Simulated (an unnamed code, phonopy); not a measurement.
## CdSe: energy less the reference against volume, fitted and tested on a withheld row

System: CdSe, 1 Cd and 1 Se in the cell, space group F-43m. From the study “Grüneisen parameters and expansion of CdSe (F-43m)”.

Method: DFT LDA, scalar-relativistic, plane waves, PAW (unnamed code). Settings shared by all rows: cutoff 420 eV. The log warns that the k-mesh is coarse for the response calculation and asks for a check on a denser one.

The table, with one value held back:

```
volume (Å³/atom)  energy less the reference (meV/atom)
          26.292                                  4.64
          26.699                                  1.12
          27.105                                  0.00
          27.512                                  1.08
          27.919                                     ?
          28.461                                 11.21
```

**Question.** Choose a law, fit it, and give the withheld energy less the reference (volume = 27.919 Å³/atom).

**Law.** Energy against volume follows the Birch–Murnaghan form, which is a polynomial in the Eulerian strain: second order (which fixes B′ at 4), a parabola in t = (V/27.512)^(−2/3) − 1. In symbols, E = c0 + c1 t + c2 t², with energy less the reference in meV/atom.

**Fit.** Least squares on 5 rows gives c0 = 1.067, c1 = -213.706 and c2 = 10743.5.

```
volume (Å³/atom)          t  computed     fit  computed − fit
          26.292     0.0307      4.64   4.632           0.008
          26.699   0.020199      1.12   1.134          -0.014
          27.105  0.0099856      0.00   0.004          -0.004
          27.512          0      1.08   1.067           0.013
          28.461  -0.022355     11.21  11.213          -0.003
```

The slope vanishes at t = 0.009946, so the minimum lies at V = 27.512 × (1 + t)^(−3/2) = 27.11 Å³/atom. There B = V d²E/dV² = (4/9)(1 + t)² (d²E/dt²) / V = 57.6 GPa.

**Prediction.** At volume = 27.919 Å³/atom, t = -0.0097424, so the law predicts 4.169 meV/atom. The computed value is 4.20 meV/atom, 0.031 above the prediction. The row lies between fitted rows, so this is an interpolation. The miss is 3.3 times the rms residual of the fit, 0.009.

Wall times in the study that this comes from, which may hold more runs than are used here (unnamed code, LDA, CdSe, 2 atoms, cutoff 420 eV), all on 4 threads of Arm Neoverse V2, shared host:

| run | k-mesh | q-mesh | runs | wall time |
| --- | --- | --- | --- | --- |
| SCF | 6×6×6 | – | 1 | 1.5 s |
| cell relaxation | 10×10×10 | – | 1 | 7 s |
| cell relaxation | 12×12×12 | – | 1 | 4 s |
| DFPT phonons | 12×12×12 | 4×4×4 | 6 | 6.8 to 7.3 min each |
| SCF | 12×12×12 | – | 5 | 1.5 to 1.6 s each |

[Logs are printed without paths, hosts, clocks, repeated set-up lines and the standing remarks that a program may print on its own settings, such as how far it seeks lower states.]

[Hosts, paths, dates, database ids (printed as entryN), source tags and the programs' standing remarks are cut or masked in the printed files.]

[A step with changed settings may run another functional than the one named; its input shows which.]
